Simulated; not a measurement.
## C (Diamond): electron mobility, SERTA against temperature, fitted and tested on a withheld row

System: C (Diamond), 2 C in the cell, space group Fd-3m. Cell as run: a = 2.522, b = 2.522, c = 2.522 Å, angles 60.0, 60.0, 60.0°, 2 atoms. From the study “C (Diamond): phonon-limited electron mobility”.

Method: DFT LDA, scalar-relativistic, plane waves, norm-conserving pseudopotentials. Settings shared by all rows: cutoff 1115.67 eV, 8×8×8 k-mesh, fixed occupations, mobility mesh 32, 2×2×2 supercell. Impurities, carrier–carrier scattering and the bands' shift with temperature are left out. Semilocal functionals usually give gaps that are too small, and light masses that are too light along with them. The cell is held at the given size, where this functional leaves a pressure of -10.9 GPa; gaps, masses and elastic constants belong to that cell. Without spin–orbit coupling the valence top is threefold; the coupling would split off one band and change the heavy-hole masses.

The table, with one value held back:

```
temperature (K)  electron mobility, SERTA (cm²/Vs)
            150                               7526
            200                               4159
            300                                  ?
            400                                838
            500                                466
```

Fit the rows given and predict the electron mobility, SERTA at temperature = 300 K.

**Law.** Phonon-limited mobilities often follow a power of the temperature over a limited range, a straight line of ln μ against ln T. Only rows from 200 K up are used. In symbols, ln μ = c0 + c1 ln T, with electron mobility, SERTA in cm²/Vs.

**Fit.** Least squares on 3 rows: the means are 5.8348 for ln T and 7.0694 for ln μ; the sums about the means are Sxx = 0.456635 and Sxy = -1.08234. So c1 = Sxy/Sxx = -2.3703 and c0 = 7.0694 − c1 × 5.8348 = 20.899.

```
temperature (K)    ln T    ln μ  computed     fit  computed − fit
            200  5.2983  8.3330      4159  4189.9           -30.9
            400  5.9915  6.7310       838   810.3            27.7
            500  6.2146  6.1442       466   477.5           -11.5
```

The exponent is c1 = -2.37, so μ goes as T^-2.4 over this range.

**Prediction.** At temperature = 300 K, ln T = 5.7038, the fit gives ln μ = 7.3793, so the law predicts 1602.4 cm²/Vs. The computed value is 1709 cm²/Vs, 106.6 above the prediction (6.6 % of it). The row lies between fitted rows, so this is an interpolation.

Cost of the run (finite-displacement phonons and carrier mobility, LDA, C, 2 atoms in the unit cell, k-mesh 8×8×8, cutoff 1115.7 eV, supercell 2×2×2): 7.4 s of wall time on 1 × NVIDIA GB200 with 16 threads of Arm Neoverse V2, shared host.

[Launcher and loader lines and one remark on files are left out of these logs.]

[Logs are printed without paths, hosts, clocks, repeated set-up lines and the standing remarks that a program may print on its own settings, such as how far it seeks lower states.]

[Hosts, paths, dates, database ids (printed as entryN), source tags and the programs' standing remarks are cut or masked in the printed files.]
